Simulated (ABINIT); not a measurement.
# KF (Pm-3m): G0W0 with ABINIT, start to end

Wanted: ground state, empty states, screening and self-energy for KF (Pm-3m).

Main program and level: ABINIT 10.8.3; LDA and many-body steps on it, plane waves.

### Step 1. Starting point

Symmetry: Pm-3m, No. 221, cubic system. Conventional cell: a = 3.259 Å, b = 3.259 Å, c = 3.259 Å, α = 90.00°, β = 90.00°, γ = 90.00°. K has 8 F at 2.82 Å nearest. F has 8 K at 2.82 Å nearest. Farther neighbours and most contacts between anions are not listed.

The cell and positions are those that the Materials Project relaxed with its own functionals (PBE, PBE+U or r2SCAN), kept fixed. This is not the form that KF usually takes at ambient conditions.

### Step 2. Ground state

This step: ABINIT 10.8.3; DFT, LDA, plane waves, norm-conserving pseudopotentials.

The ground-state density comes first.

Contents of run.abi:

```
acell 3*1.0 Angstrom
rprim 
  3.258955000000 0.000000000000 0.000000000000
  0.000000000000 3.258955000000 0.000000000000
  0.000000000000 0.000000000000 3.258955000000
ntypat 2
znucl 19 9
natom 2
typat 1 2
xred 
  0.000000000000 0.000000000000 0.000000000000
  0.500000000000 0.500000000000 0.500000000000
pp_dirpath "pseudos"
pseudos "K.upf, F.upf"
ecut 36
ngkpt 6 6 6
nshiftk 1
shiftk 0 0 0
kptopt 1
chksymbreak 0
nband 13
occopt 1
tolvrs 1e-10
nstep 60
prtwf 0
optforces 0
optstress 0
indata_prefix "in"
outdata_prefix "out"
tmpdata_prefix "tmp"
```

On the command line:

```console
$ OMP_NUM_THREADS=1 mpirun -n 4 abinit run.abi > log
```

Numbers of over 12 decimals in the logs are rounded to 6 here.

The log of the run:

```text
.Version 10.8.3 of ABINIT. v10.8.2 released Aug 2026.

 Symmetries : space group Pm -3 m (#221); Bravais cP (primitive cubic)
================================================================================
 Values of the parameters that define the memory need of the present run
     intxc =       0    ionmov =       0      iscf =       7    lmnmax =       6
     lnmax =       6     mgfft =      36  mpssoang =       3    mqgrid =    3001
     natom =       2  nloc_mem =       1    nspden =       1   nspinor =       1
    nsppol =       1      nsym =      48    n1xccc =    2501    ntypat =       2
    occopt =       1   xclevel =       1
-    mband =          13        mffmem =           1         mkmem =           5
       mpw =        2428          nfft =       46656          nkpt =          20
================================================================================
  Rough estimation (10% accuracy) of disk space for files :
================================================================================

--------------------------------------------------------------------------------
------------- Echo of variables that govern the present computation ------------
--------------------------------------------------------------------------------
 -outvars: echo values of preprocessed input variables --------
            acell      1.8897261259E+00  1.8897261259E+00  1.8897261259E+00 Bohr

      chksymbreak           0
             ecut      3.60000000E+01 Hartree
-          fftalg         312

              ixc       -1012
              kpt      0.00000000E+00  0.00000000E+00  0.00000000E+00
                       1.66666667E-01  0.00000000E+00  0.00000000E+00
                       3.33333333E-01  0.00000000E+00  0.00000000E+00
                       5.00000000E-01  0.00000000E+00  0.00000000E+00
                       1.66666667E-01  1.66666667E-01  0.00000000E+00
                       3.33333333E-01  1.66666667E-01  0.00000000E+00
                       5.00000000E-01  1.66666667E-01  0.00000000E+00
                       3.33333333E-01  3.33333333E-01  0.00000000E+00
                       5.00000000E-01  3.33333333E-01  0.00000000E+00
   [... 9 further rows ...]
                       5.00000000E-01  5.00000000E-01  3.33333333E-01
                       5.00000000E-01  5.00000000E-01  5.00000000E-01
         kptrlatt        6    0    0      0    6    0      0    0    6
          kptrlen      3.69511944E+01
P           mkmem           5
            natom           2
            nband          13
            ngfft          36      36      36
             nkpt          20
            nstep          60
             nsym          48
           ntypat           2
              occ      2.000000  2.000000  2.000000  2.000000  2.000000  2.000000
                       2.000000  2.000000  0.000000  0.000000  0.000000  0.000000
                       0.000000
        optforces           0
        optstress           0
            prtwf           0
            rprim      3.2589550000E+00  0.0000000000E+00  0.0000000000E+00
[...]
spgroup         221

           tolvrs      1.00000000E-10

             xred      0.0000000000E+00  0.0000000000E+00  0.0000000000E+00
[...]
znucl       19.00000    9.00000

================================================================================

 chkinp: Checking input parameters for consistency.

================================================================================
== DATASET  1 ==================================================================
-   mpi_nproc: 4, omp_nthreads: 1 (-1 if OMP is not activated)

--- !DatasetInfo
iteration_state: {dtset: 1, }
dimensions: {natom: 2, nkpt: 20, mband: 13, nsppol: 1, nspinor: 1, nspden: 1, mpw: 2428, }
cutoff_energies: {ecut:  36.0, pawecutdg:  -1.0, }
electrons: {nelect:   1.60000000E+01, charge:   0.00000000E+00, occopt:   1.00000000E+00, tsmear:   1.00000000E-02, }

 Real(R)+Recip(G) space primitive vectors, cartesian coordinates (Bohr,Bohr^-1):
 R(1)=  6.1585324  0.0000000  0.0000000  G(1)=  0.1623763  0.0000000  0.0000000
 R(2)=  0.0000000  6.1585324  0.0000000  G(2)=  0.0000000  0.1623763  0.0000000
 R(3)=  0.0000000  0.0000000  6.1585324  G(3)=  0.0000000  0.0000000  0.1623763
 Unit cell volume ucvol=  2.3357787E+02 bohr^3
 Angles (23,13,12)=  9.00000000E+01  9.00000000E+01  9.00000000E+01 degrees

 getcut: wavevector=  0.0000  0.0000  0.0000  ngfft=  36  36  36
         ecut(hartree)=     36.000   => boxcut(ratio)=   2.16426

--- Pseudopotential description ------------------------------------------------
- K Generated using ONCVPSP code by D. R. Hamann
- 19.00000   9.00000  180309                  znucl, zion, pspdat
12 -1012 2 -1 2170                            pspcod,pspxc,lmax,lloc,mmax
     nproj     2     2     2
  pspatm : epsatm=    8.21740868
         --- l  ekb(1:nproj) -->
[...]
pspatm: atomic psp has been read  and splines computed

- F Generated using ONCVPSP code by D. R. Hamann
-  9.00000   7.00000  201202                  znucl, zion, pspdat
12 -1012 2 -1 824                             pspcod,pspxc,lmax,lloc,mmax
     nproj     2     2     1
  pspatm : epsatm=    4.94580260
         --- l  ekb(1:nproj) -->
[...]
1   -4.029087   -1.312559
             2   -2.364936
 pspatm: atomic psp has been read  and splines computed

   2.10611380E+02                                ecore*ucvol(ha*bohr**3)
--------------------------------------------------------------------------------

_setup2: Arith. and geom. avg. npw (full set) are    2412.125    2412.101

================================================================================

--- !BeginCycle
iteration_state: {dtset: 1, }
solver: {iscf: 7, nstep: 60, nline: 4, wfoptalg: 0, }
tolerances: {tolvrs: 1.00E-10, }

     iter   Etot(hartree)      deltaE(h)  residm     vres2
 ETOT  1  -54.510772180471    -5.451E+01 6.656E-02 3.481E+02
 ETOT  2  -54.499119084393     1.165E-02 1.102E-02 2.834E+02
 ETOT  3  -54.601840114980    -1.027E-01 3.822E-03 2.450E+01
 ETOT  4  -54.608085040051    -6.245E-03 7.468E-04 7.691E-02
 ETOT  5  -54.608094321271    -9.281E-06 6.770E-04 1.259E-02
 ETOT  6  -54.608097694258    -3.373E-06 3.981E-04 6.886E-04
 ETOT  7  -54.608097838667    -1.444E-07 2.994E-04 7.391E-07
 ETOT  8  -54.608097838743    -7.549E-11 3.553E-04 1.361E-07
 ETOT  9  -54.608097838766    -2.316E-11 2.493E-04 5.887E-11

 At SCF step    9       vres2   =  5.89E-11 < tolvrs=  1.00E-10 =>converged.

--- !ResultsGS
iteration_state: {dtset: 1, }
comment   : Summary of ground state results
lattice_vectors:
- [  6.1585324,   0.0000000,   0.0000000, ]
- [  0.0000000,   6.1585324,   0.0000000, ]
- [  0.0000000,   0.0000000,   6.1585324, ]
lattice_lengths: [   6.15853,    6.15853,    6.15853, ]
lattice_angles: [ 90.000,  90.000,  90.000, ] # degrees, (23, 13, 12)
lattice_volume:   2.3357787E+02
convergence: {deltae: -2.316E-11, res2:  5.887E-11, residm:  2.493E-04, diffor:  0.000E+00, }
etotal    :  -5.46080978E+01
entropy   :   0.00000000E+00
fermie    :   2.82244235E-02
cartesian_stress_tensor: null
pressure_GPa: null
xred      :
- [  0.0000E+00,   0.0000E+00,   0.0000E+00,  K]
- [  5.0000E-01,   5.0000E-01,   5.0000E-01,  F]
cartesian_forces: null
force_length_stats: {min: null, max: null, mean: null, }

 Integrated electronic density in atomic spheres:
 ------------------------------------------------
 Atom  Sphere_radius  Integrated_density
    1        2.00000          6.90430013
    2        2.00000          6.95974109
================================================================================

 ----iterations are completed or convergence reached----

 Mean square residual over all n,k,spin=   23.438E-07; max=  24.930E-05
 reduced coordinates (array xred) for    2 atoms
       0.000000000000      0.000000000000      0.000000000000
       0.500000000000      0.500000000000      0.500000000000
 rms dE/dt=  0.0000E+00; max dE/dt=  0.0000E+00; dE/dt below (all hartree)
    1       0.000000000000      0.000000000000      0.000000000000
    2       0.000000000000      0.000000000000      0.000000000000

 cartesian coordinates (angstrom) at end:
    1      0.000000     0.000000     0.000000
    2      1.629477     1.629477     1.629477
 length scales=  1.889726125908  1.889726125908  1.889726125908 bohr
              =  1.000000000000  1.000000000000  1.000000000000 angstroms
 prteigrs : about to open file out_EIG
 Fermi (or HOMO) energy (hartree) =   0.02822   Average Vxc (hartree)=  -0.36138
 Eigenvalues (hartree) for nkpt=  20  k points:
 kpt#   1, nband= 13, wtk=  0.00463, kpt=  0.0000  0.0000  0.0000 (reduced coord)
  -0.94696   -0.64940   -0.32977   -0.32977   -0.32977    0.02636    0.02636    0.02636
   0.24640    0.32642    0.32642    0.53178    0.53178
 prteigrs : prtvol=0 or 1, do not print more k-points.

--- !EnergyTerms
iteration_state     : {dtset: 1, }
comment             : Components of total free energy in Hartree
kinetic             :  2.63630953991871E+01
hartree             :  1.25953565319094E+01
xc                  : -1.16513287972713E+01
Ewald energy        : -3.81497224929785E+01
psp_core            :  9.01675234482458E-01
local_psp           : -4.62704275724916E+01
non_local_psp       :  1.60325385839648E+00
total_energy        : -5.46080978387660E+01
total_energy_eV     : -1.48596204244898E+03
band_energy         : -5.16768754494053E+00

== END DATASET(S) ==============================================================
================================================================================

 -outvars: echo values of variables after computation  --------
           etotal     -5.4608097839E+01
            nband          13
             nkpt          20
          spgroup         221
 [... the other variables as echoed above ...]

 Calculation completed.
```

Run time: 7 s. Hardware: 4 MPI ranks of Arm Neoverse V1, shared host; peak memory 0.27 GiB.

Numbers from this step:

* total energy: -1485.9620 eV
* gap: 5.937 eV
* k of the valence top: 0.5, 0.5, 0
* k of the conduction bottom: 0, 0, 0
* least direct gap: 5.988 eV

The gap is indirect, with the least direct gap 0.05 eV higher.

(Continued in part 2 of 3.)

[Paths, hosts, dates, memory and timing lines, banners, echoed tables and standing remarks are left out of the program output.]

[Logs are printed without paths, hosts, clocks, repeated set-up lines and the standing remarks that a program may print on its own settings, such as how far it seeks lower states.]

[Runs of the session that timed out or met a known fault of the program may be left out.]

[Hosts, paths, dates, database ids (printed as entryN), source tags and the programs' standing remarks are cut or masked in the printed files.]

[G0W0 gaps are taken among the corrected bands and points alone; a level outside them can change the order at an edge.]

[Where the unnamed code stands beside ABINIT at settings called matched, ABINIT's density can come from a denser mesh and the files from another edition; pairs whose starting gaps differed by over 0.03 eV were left out, so agreement reads better than it is.]
